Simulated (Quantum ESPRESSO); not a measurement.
# GaP (F-43m): converging a phonon run, part 3 of 7

Wanted: convergence of the phonon frequencies of GaP (F-43m).

Quantum ESPRESSO 7.5; DFT LDA, scalar-relativistic, plane waves, PseudoDojo norm-conserving pseudopotentials.

So far. Step 6 (Zone-centre analysis): The rule moves no optical mode by more than 0.1 cm⁻¹. Step 7 (The LO-TO splitting (1 0 0)): The field moves one mode, from 365 to 395 cm⁻¹; the others stay. The relaxed cell has a = 5.387 Å (conventional setting).

## Step 11: Zone-centre response, cutoff 40 Ry

It starts from a fresh copy of the ground state of step 10.

Input file ph.in:

```
phonons
&inputph
   prefix = 'x'
   outdir = './tmp'
   fildyn = 's.dyn'
   tr2_ph = 1.0d-18
   epsil = .true.
/
0.000000000000 0.000000000000 0.000000000000
```

Command:

```console
> OMP_NUM_THREADS=1 mpirun -n 8 ph.x -nk 8 -in ph.in > ph.out
```

What it wrote:

```text
[banners, grids, parts of the stress and lines that vanish by symmetry left out]
[banner, memory and clock lines left out]
Program PHONON v.7.5

[...]
Exchange-correlation= PW
                           (   1   4   0   0   0   0   0)
[...]
kinetic-energy cut-off    =      40.0000  Ry
     charge density cut-off    =     160.0000  Ry
     convergence threshold     =      1.0E-18
[...]
Exchange-correlation= PW
                           (   1   4   0   0   0   0   0)
[...]
q = (   0.0000000   0.0000000   0.0000000 )
     25 Sym.Ops. (with q -> -q+G )
     G cutoff =  420.0547  (   9185 G-vectors)     FFT grid: ( 30, 30, 30)
     number of k points=    72
[...]
Mode symmetry, T_d (-43m)  point group:
[...]
Dielectric constant
[...]
End of electric fields calculation
          Dielectric constant in cartesian axis
          (      11.389656135      -0.000000000      -0.000000000 )
[...]
Ey  (        0.00000        2.72416        0.00000 )
      Ez  (       -0.00000       -0.00000        2.72416 )
           atom    2  P     Mean Z*:       -2.01715
      Ex  (       -2.01715       -0.00000       -0.00000 )
      Ey  (       -0.00000       -2.01715       -0.00000 )
      Ez  (       -0.00000       -0.00000       -2.01715 )
          Effective charges Sum: Mean:        0.70701
[...]
Effective charges (d Force / dE) in cartesian axis with asr applied:
           atom    1  Ga    Mean Z*:        2.37065
[...]
atom    2  P     Mean Z*:       -2.37065
[...]
q = (    0.000000000   0.000000000   0.000000000 )
[...]
freq (    1) =       0.069327 [THz] =       2.312495 [cm-1]
     freq (    2) =       0.069327 [THz] =       2.312495 [cm-1]
     freq (    3) =       0.069327 [THz] =       2.312495 [cm-1]
     freq (    4) =      11.034439 [THz] =     368.069268 [cm-1]
     freq (    5) =      11.034439 [THz] =     368.069268 [cm-1]
     freq (    6) =      11.034439 [THz] =     368.069268 [cm-1]
[...]
Mode symmetry, T_d (-43m)  point group:
     freq (   1-   3) =          2.3  [cm-1]   --> T_2  G_15 P_4   I+R
     freq (   4-   6) =        368.1  [cm-1]   --> T_2  G_15 P_4   I+R
```

Wall time 90 s (8 MPI ranks of Intel Xeon at 2.70GHz, shared host); 12 min of CPU time.

## Step 12: Ground state, cutoff 52 Ry

Input file scf.in:

```
&control
   calculation = 'scf'
   prefix = 'x'
   outdir = './tmp'
   pseudo_dir = './pseudo'
   tprnfor = .true.
   tstress = .true.
/
&system
   ibrav = 2
   celldm(1) = 10.18058646
   nat = 2
   ntyp = 2
   ecutwfc = 52.0
   occupations = 'fixed'
   nbnd = 11
/
&electrons
   conv_thr = 1.0d-12
   mixing_beta = 0.7
   electron_maxstep = 100
/
ATOMIC_SPECIES
 Ga     69.7230  Ga.upf
 P      30.9738  P.upf
ATOMIC_POSITIONS crystal
 Ga     0.000000000   0.000000000   0.000000000
 P      0.250000000   0.250000000   0.250000000
K_POINTS automatic
 12 12 12 0 0 0
```

Command:

```console
> OMP_NUM_THREADS=1 mpirun -n 8 pw.x -nk 8 -in scf.in > scf.out
```

What it wrote:

```text
[banners, grids, parts of the stress and lines that vanish by symmetry left out]
[banner, memory and clock lines left out]
Program PWSCF v.7.5

[...]
kinetic-energy cutoff     =      52.0000  Ry
     charge density cutoff     =     208.0000  Ry
     scf convergence threshold =      1.0E-12
[...]
Exchange-correlation= SLA  PW   NOGX NOGC
                           (   1   4   0   0   0   0   0)
[...]
24 Sym. Ops. (no inversion) found
[...]
number of k points=    72
[...]
End of self-consistent calculation
[...]
highest occupied, lowest unoccupied level (ev):     7.8426    9.2346
!    total energy              =    -166.40142653 Ry
[...]
convergence has been achieved in  10 iterations
[...]
atom    1 type  1   force =     0.00000000    0.00000000    0.00000000
     atom    2 type  2   force =     0.00000000    0.00000000    0.00000000
     Total force =     0.000000     Total SCF correction =     0.000000
[...]
total   stress  (Ry/bohr**3)                   (kbar)     P=    -1212.03
[...]
XML data file, charge density, pseudopotentials, collected wavefunctions
```

Run time: 8.3 s. Hardware: 8 MPI ranks.

## Step 13: Zone-centre response, cutoff 52 Ry

It starts from a fresh copy of the ground state of step 12.

ph.in is that of step 11.

Command:

```console
> OMP_NUM_THREADS=1 mpirun -n 8 ph.x -nk 8 -in ph.in > ph.out
```

What it wrote:

```text
[banners, grids, parts of the stress and lines that vanish by symmetry left out]
[banner, memory and clock lines left out]
Program PHONON v.7.5

[...]
Exchange-correlation= PW
                           (   1   4   0   0   0   0   0)
[...]
kinetic-energy cut-off    =      52.0000  Ry
     charge density cut-off    =     208.0000  Ry
     convergence threshold     =      1.0E-18
[...]
Exchange-correlation= PW
                           (   1   4   0   0   0   0   0)
[...]
q = (   0.0000000   0.0000000   0.0000000 )
     25 Sym.Ops. (with q -> -q+G )
     G cutoff =  546.0711  (  13371 G-vectors)     FFT grid: ( 36, 36, 36)
     number of k points=    72
[...]
Mode symmetry, T_d (-43m)  point group:
[...]
Dielectric constant
[...]
End of electric fields calculation
          Dielectric constant in cartesian axis
          (      10.844312961       0.000000000       0.000000000 )
[...]
Ey  (        0.00000        2.13826        0.00000 )
      Ez  (        0.00000        0.00000        2.13826 )
           atom    2  P     Mean Z*:       -2.05141
      Ex  (       -2.05141        0.00000       -0.00000 )
      Ey  (        0.00000       -2.05141       -0.00000 )
      Ez  (        0.00000       -0.00000       -2.05141 )
          Effective charges Sum: Mean:        0.08685
[...]
Effective charges (d Force / dE) in cartesian axis with asr applied:
           atom    1  Ga    Mean Z*:        2.09484
[...]
atom    2  P     Mean Z*:       -2.09484
[...]
q = (    0.000000000   0.000000000   0.000000000 )
[...]
freq (    1) =      -0.093969 [THz] =      -3.134467 [cm-1]
     freq (    2) =      -0.093969 [THz] =      -3.134467 [cm-1]
     freq (    3) =      -0.093969 [THz] =      -3.134467 [cm-1]
     freq (    4) =      10.959712 [THz] =     365.576657 [cm-1]
     freq (    5) =      10.959712 [THz] =     365.576657 [cm-1]
     freq (    6) =      10.959712 [THz] =     365.576657 [cm-1]
[...]
Mode symmetry, T_d (-43m)  point group:
     freq (   1-   3) =         -3.1  [cm-1]   --> T_2  G_15 P_4   I+R
     freq (   4-   6) =        365.6  [cm-1]   --> T_2  G_15 P_4   I+R
```

The job ended after 2.5 min (8 MPI ranks).

## Step 14: Self-consistent run for the response, cutoff 64 Ry

Edit scf.in of step 12 so:

```diff
@@ -13,3 +13,3 @@
    ntyp = 2
-   ecutwfc = 52.0
+   ecutwfc = 64.0
    occupations = 'fixed'
```

Command:

```console
> OMP_NUM_THREADS=1 mpirun -n 8 pw.x -nk 8 -in scf.in > scf.out
```

What it wrote:

```text
[banners, grids, parts of the stress and lines that vanish by symmetry left out]
[banner, memory and clock lines left out]
Program PWSCF v.7.5

[...]
kinetic-energy cutoff     =      64.0000  Ry
     charge density cutoff     =     256.0000  Ry
     scf convergence threshold =      1.0E-12
[...]
Exchange-correlation= SLA  PW   NOGX NOGC
                           (   1   4   0   0   0   0   0)
[...]
24 Sym. Ops. (no inversion) found
[...]
number of k points=    72
[...]
End of self-consistent calculation
[...]
highest occupied, lowest unoccupied level (ev):     7.8258    9.2186
!    total energy              =    -166.68425201 Ry
[...]
convergence has been achieved in  10 iterations
[...]
atom    1 type  1   force =    -0.00000000   -0.00000000    0.00000000
     atom    2 type  2   force =     0.00000000    0.00000000    0.00000000
     Total force =     0.000000     Total SCF correction =     0.000000
[...]
total   stress  (Ry/bohr**3)                   (kbar)     P=     -103.95
[...]
XML data file, charge density, pseudopotentials, collected wavefunctions
```

Wall time 10 s (8 MPI ranks).

## Step 15: Zone-centre response, cutoff 64 Ry

It starts from a fresh copy of the ground state of step 14.

ph.in is that of step 13.

Command:

```console
> OMP_NUM_THREADS=1 mpirun -n 8 ph.x -nk 8 -in ph.in > ph.out
```

What it wrote:

```text
[banners, grids, parts of the stress and lines that vanish by symmetry left out]
[banner, memory and clock lines left out]
Program PHONON v.7.5

[...]
Exchange-correlation= PW
                           (   1   4   0   0   0   0   0)
[...]
kinetic-energy cut-off    =      64.0000  Ry
     charge density cut-off    =     256.0000  Ry
     convergence threshold     =      1.0E-18
[...]
Exchange-correlation= PW
                           (   1   4   0   0   0   0   0)
[...]
q = (   0.0000000   0.0000000   0.0000000 )
     25 Sym.Ops. (with q -> -q+G )
     G cutoff =  672.0875  (  18197 G-vectors)     FFT grid: ( 40, 40, 40)
     number of k points=    72
[...]
Mode symmetry, T_d (-43m)  point group:
[...]
Dielectric constant
[...]
End of electric fields calculation
          Dielectric constant in cartesian axis
          (      10.791175761      -0.000000000       0.000000000 )
[...]
Ey  (       -0.00000        2.04112        0.00000 )
      Ez  (       -0.00000       -0.00000        2.04112 )
           atom    2  P     Mean Z*:       -2.05616
      Ex  (       -2.05616        0.00000        0.00000 )
      Ey  (        0.00000       -2.05616        0.00000 )
      Ez  (        0.00000       -0.00000       -2.05616 )
          Effective charges Sum: Mean:       -0.01504
[...]
Effective charges (d Force / dE) in cartesian axis with asr applied:
           atom    1  Ga    Mean Z*:        2.04864
[...]
atom    2  P     Mean Z*:       -2.04864
[...]
q = (    0.000000000   0.000000000   0.000000000 )
[...]
freq (    1) =      -0.071256 [THz] =      -2.376840 [cm-1]
     freq (    2) =      -0.071256 [THz] =      -2.376840 [cm-1]
     freq (    3) =      -0.071256 [THz] =      -2.376840 [cm-1]
     freq (    4) =      10.945729 [THz] =     365.110203 [cm-1]
     freq (    5) =      10.945729 [THz] =     365.110203 [cm-1]
     freq (    6) =      10.945729 [THz] =     365.110203 [cm-1]
[...]
Mode symmetry, T_d (-43m)  point group:
     freq (   1-   3) =         -2.4  [cm-1]   --> T_2  G_15 P_4   I+R
     freq (   4-   6) =        365.1  [cm-1]   --> T_2  G_15 P_4   I+R
```

The job ended after 3.3 min (8 MPI ranks; 26 min of CPU time).

The highest optical mode without the LO-TO term lies at 365.1 cm⁻¹, -0.5 from the run before.

## Step 16: Linear response at Γ, cutoff 80 Ry

It starts from a fresh copy of the ground state of step 4.

ph.in is that of step 15.

What it wrote:

```text
[banners, grids, parts of the stress and lines that vanish by symmetry left out]
[banner, memory and clock lines left out]
Program PHONON v.7.5

[...]
Exchange-correlation= PW
                           (   1   4   0   0   0   0   0)
[...]
kinetic-energy cut-off    =      80.0000  Ry
     charge density cut-off    =     320.0000  Ry
     convergence threshold     =      1.0E-18
[...]
Exchange-correlation= PW
                           (   1   4   0   0   0   0   0)
[...]
q = (   0.0000000   0.0000000   0.0000000 )
     25 Sym.Ops. (with q -> -q+G )
     G cutoff =  840.1094  (  25605 G-vectors)     FFT grid: ( 45, 45, 45)
     number of k points=    72
[...]
Mode symmetry, T_d (-43m)  point group:
[...]
Dielectric constant
[...]
End of electric fields calculation
          Dielectric constant in cartesian axis
          (      10.790166751       0.000000000       0.000000000 )
[...]
Ey  (       -0.00000        2.04569       -0.00000 )
      Ez  (        0.00000        0.00000        2.04569 )
           atom    2  P     Mean Z*:       -2.05630
      Ex  (       -2.05630        0.00000       -0.00000 )
      Ey  (        0.00000       -2.05630       -0.00000 )
      Ez  (       -0.00000       -0.00000       -2.05630 )
          Effective charges Sum: Mean:       -0.01061
[...]
Effective charges (d Force / dE) in cartesian axis with asr applied:
           atom    1  Ga    Mean Z*:        2.05099
[...]
atom    2  P     Mean Z*:       -2.05099
[...]
q = (    0.000000000   0.000000000   0.000000000 )
[...]
freq (    1) =      -0.068971 [THz] =      -2.300636 [cm-1]
     freq (    2) =      -0.068971 [THz] =      -2.300636 [cm-1]
     freq (    3) =      -0.068971 [THz] =      -2.300636 [cm-1]
     freq (    4) =      10.947369 [THz] =     365.164915 [cm-1]
     freq (    5) =      10.947369 [THz] =     365.164915 [cm-1]
     freq (    6) =      10.947369 [THz] =     365.164915 [cm-1]
[...]
Mode symmetry, T_d (-43m)  point group:
     freq (   1-   3) =         -2.3  [cm-1]   --> T_2  G_15 P_4   I+R
     freq (   4-   6) =        365.2  [cm-1]   --> T_2  G_15 P_4   I+R
```

Elapsed: 5.6 min, on 8 MPI ranks.

The highest optical mode without the LO-TO term lies at 365.2 cm⁻¹, +0.1 from the run before.

## Step 17: Ground state, cutoff 100 Ry

Edit scf.in of step 14 so:

```diff
@@ -13,3 +13,3 @@
    ntyp = 2
-   ecutwfc = 64.0
+   ecutwfc = 100.0
    occupations = 'fixed'
```

Command:

```console
> OMP_NUM_THREADS=1 mpirun -n 8 pw.x -nk 8 -in scf.in > scf.out
```

What it wrote:

```text
[banners, grids, parts of the stress and lines that vanish by symmetry left out]
[banner, memory and clock lines left out]
Program PWSCF v.7.5

[...]
kinetic-energy cutoff     =     100.0000  Ry
     charge density cutoff     =     400.0000  Ry
     scf convergence threshold =      1.0E-12
[...]
Exchange-correlation= SLA  PW   NOGX NOGC
                           (   1   4   0   0   0   0   0)
[...]
24 Sym. Ops. (no inversion) found
[...]
number of k points=    72
[...]
End of self-consistent calculation
[...]
highest occupied, lowest unoccupied level (ev):     7.8244    9.2172
!    total energy              =    -166.69891853 Ry
[...]
convergence has been achieved in  10 iterations
[...]
atom    1 type  1   force =     0.00000000    0.00000000    0.00000000
     atom    2 type  2   force =     0.00000000    0.00000000    0.00000000
     Total force =     0.000000     Total SCF correction =     0.000000
[...]
total   stress  (Ry/bohr**3)                   (kbar)     P=        0.07
[...]
XML data file, charge density, pseudopotentials, collected wavefunctions
```

Wall time 19 s (8 MPI ranks).

## Step 18: Zone-centre response, cutoff 100 Ry

It starts from a fresh copy of the ground state of step 17.

ph.in is that of step 16.

Command:

```console
> OMP_NUM_THREADS=1 mpirun -n 8 ph.x -nk 8 -in ph.in > ph.out
```

What it wrote:

```text
[banners, grids, parts of the stress and lines that vanish by symmetry left out]
[banner, memory and clock lines left out]
Program PHONON v.7.5

[...]
Exchange-correlation= PW
                           (   1   4   0   0   0   0   0)
[...]
kinetic-energy cut-off    =     100.0000  Ry
     charge density cut-off    =     400.0000  Ry
     convergence threshold     =      1.0E-18
[...]
Exchange-correlation= PW
                           (   1   4   0   0   0   0   0)
[...]
q = (   0.0000000   0.0000000   0.0000000 )
     25 Sym.Ops. (with q -> -q+G )
     G cutoff = 1050.1367  (  35629 G-vectors)     FFT grid: ( 45, 45, 45)
     number of k points=    72
[...]
Mode symmetry, T_d (-43m)  point group:
[...]
Dielectric constant
[...]
End of electric fields calculation
          Dielectric constant in cartesian axis
          (      10.790409725      -0.000000000      -0.000000000 )
[...]
Ey  (       -0.00000        2.04596        0.00000 )
      Ez  (       -0.00000        0.00000        2.04596 )
           atom    2  P     Mean Z*:       -2.05630
      Ex  (       -2.05630        0.00000       -0.00000 )
      Ey  (        0.00000       -2.05630        0.00000 )
      Ez  (        0.00000        0.00000       -2.05630 )
          Effective charges Sum: Mean:       -0.01033
[...]
Effective charges (d Force / dE) in cartesian axis with asr applied:
           atom    1  Ga    Mean Z*:        2.05113
[...]
atom    2  P     Mean Z*:       -2.05113
[...]
q = (    0.000000000   0.000000000   0.000000000 )
[...]
freq (    1) =       0.082664 [THz] =       2.757380 [cm-1]
     freq (    2) =       0.082664 [THz] =       2.757380 [cm-1]
     freq (    3) =       0.082664 [THz] =       2.757380 [cm-1]
     freq (    4) =      10.947837 [THz] =     365.180524 [cm-1]
     freq (    5) =      10.947837 [THz] =     365.180524 [cm-1]
     freq (    6) =      10.947837 [THz] =     365.180524 [cm-1]
[...]
Mode symmetry, T_d (-43m)  point group:
     freq (   1-   3) =          2.8  [cm-1]   --> T_2  G_15 P_4   I+R
     freq (   4-   6) =        365.2  [cm-1]   --> T_2  G_15 P_4   I+R
```

Elapsed: 5.6 min, on 8 MPI ranks.

The highest optical mode without the LO-TO term lies at 365.2 cm⁻¹, +0.0 from the run before.

## Step 19: The series together: ecutwfc

No sum rule. Series, by row:

```csv
ecutwfc (Ry),mode 1 (cm⁻¹),mode 2 (cm⁻¹),mode 3 (cm⁻¹),mode 4 (cm⁻¹),mode 5 (cm⁻¹),mode 6 (cm⁻¹),mean ε∞,pressure (GPa),CPU time (s)
28,-5.37,-5.37,-5.37,288.6,288.6,288.6,24.17,-1155,330.1
40,2.31,2.31,2.31,368.1,368.1,368.1,11.39,-546.1,750.8
52,-3.13,-3.13,-3.13,365.6,365.6,365.6,10.84,-121.2,1241
64,-2.38,-2.38,-2.38,365.1,365.1,365.1,10.79,-10.39,1636
80,-2.3,-2.3,-2.3,365.2,365.2,365.2,10.79,-0.02,2782
100,2.76,2.76,2.76,365.2,365.2,365.2,10.79,0.01,2836
```

Shifts of the modes along the series. Frequency less that of the tightest run, optical mode 1 against ecutwfc:

```csv
ecutwfc (Ry),"frequency less that of the tightest run, optical mode 1 (cm⁻¹)"
28.0,-76.6
40.0,2.89
52.0,0.4
64.0,-0.07
80.0,-0.02
100.0,0
```

The loosest runs are far off; in its optical modes the run next to the reference lies 0.02 cm⁻¹ from it.

## Step 20: Self-consistent run for the response, k mesh 2×2×2

Edit scf.in of step 17 so:

```diff
@@ -13,3 +13,3 @@
    ntyp = 2
-   ecutwfc = 100.0
+   ecutwfc = 80.0
    occupations = 'fixed'
@@ -29,2 +29,2 @@
 K_POINTS automatic
- 12 12 12 0 0 0
+ 2 2 2 0 0 0
```

Command:

```console
> OMP_NUM_THREADS=1 mpirun -n 8 pw.x -nk 2 -in scf.in > scf.out
```

What it wrote:

```text
[banners, grids, parts of the stress and lines that vanish by symmetry left out]
[banner, memory and clock lines left out]
Program PWSCF v.7.5

[...]
kinetic-energy cutoff     =      80.0000  Ry
     charge density cutoff     =     320.0000  Ry
     scf convergence threshold =      1.0E-12
[...]
Exchange-correlation= SLA  PW   NOGX NOGC
                           (   1   4   0   0   0   0   0)
[...]
24 Sym. Ops. (no inversion) found
[...]
number of k points=     3
[...]
End of self-consistent calculation
[...]
highest occupied, lowest unoccupied level (ev):     8.1986    9.3408
!    total energy              =    -166.52324533 Ry
[...]
convergence has been achieved in  11 iterations
[...]
atom    1 type  1   force =     0.00000000   -0.00000000    0.00000000
     atom    2 type  2   force =    -0.00000000    0.00000000    0.00000000
     Total force =     0.000000     Total SCF correction =     0.000000
[...]
total   stress  (Ry/bohr**3)                   (kbar)     P=       72.84
[...]
XML data file, charge density, pseudopotentials, collected wavefunctions
```

The job ended after 2.3 s (8 MPI ranks; 16 s of CPU time).

## Step 21: Zone-centre response, k mesh 2×2×2

The response is a sum over the zone, so the k mesh is scanned at a fixed cell.

It starts from a fresh copy of the ground state of step 20.

ph.in is that of step 18.

Command:

```console
> OMP_NUM_THREADS=1 mpirun -n 8 ph.x -nk 2 -in ph.in > ph.out
```

What it wrote:

```text
[banners, grids, parts of the stress and lines that vanish by symmetry left out]
[banner, memory and clock lines left out]
Program PHONON v.7.5

[...]
Exchange-correlation= PW
                           (   1   4   0   0   0   0   0)
[...]
kinetic-energy cut-off    =      80.0000  Ry
     charge density cut-off    =     320.0000  Ry
     convergence threshold     =      1.0E-18
[...]
Exchange-correlation= PW
                           (   1   4   0   0   0   0   0)
[...]
q = (   0.0000000   0.0000000   0.0000000 )
     25 Sym.Ops. (with q -> -q+G )
     G cutoff =  840.1094  (   6400 G-vectors)     FFT grid: ( 45, 45, 45)
     number of k points=     3
[...]
Mode symmetry, T_d (-43m)  point group:
[...]
Dielectric constant
[...]
End of electric fields calculation
          Dielectric constant in cartesian axis
          (      63.967053477       0.000000000      -0.000000000 )
[...]
Ey  (       -0.00000        1.35135        0.00000 )
      Ez  (       -0.00000       -0.00000        1.35135 )
           atom    2  P     Mean Z*:      -11.28633
      Ex  (      -11.28633        0.00000       -0.00000 )
      Ey  (        0.00000      -11.28633       -0.00000 )
      Ez  (       -0.00000        0.00000      -11.28633 )
          Effective charges Sum: Mean:       -9.93498
[...]
Effective charges (d Force / dE) in cartesian axis with asr applied:
           atom    1  Ga    Mean Z*:        6.31884
[...]
atom    2  P     Mean Z*:       -6.31884
[...]
q = (    0.000000000   0.000000000   0.000000000 )
[...]
freq (    1) =       0.071419 [THz] =       2.382269 [cm-1]
     freq (    2) =       0.071419 [THz] =       2.382269 [cm-1]
     freq (    3) =       0.071419 [THz] =       2.382269 [cm-1]
     freq (    4) =      11.438734 [THz] =     381.555103 [cm-1]
     freq (    5) =      11.438734 [THz] =     381.555103 [cm-1]
     freq (    6) =      11.438734 [THz] =     381.555103 [cm-1]
[...]
Mode symmetry, T_d (-43m)  point group:
     freq (   1-   3) =          2.4  [cm-1]   --> T_2  G_15 P_4   I+R
     freq (   4-   6) =        381.6  [cm-1]   --> T_2  G_15 P_4   I+R
```

It took 32 s on 8 MPI ranks; 4.2 min of CPU time.

[end of part 3 of 7]

[Host names and launcher messages were left out of these logs when they were recorded.]

[Logs are printed without paths, hosts, clocks, repeated set-up lines and the standing remarks that a program may print on its own settings, such as how far it seeks lower states.]

[Hosts, paths, dates, database ids (printed as entryN), source tags and the programs' standing remarks are cut or masked in the printed files.]
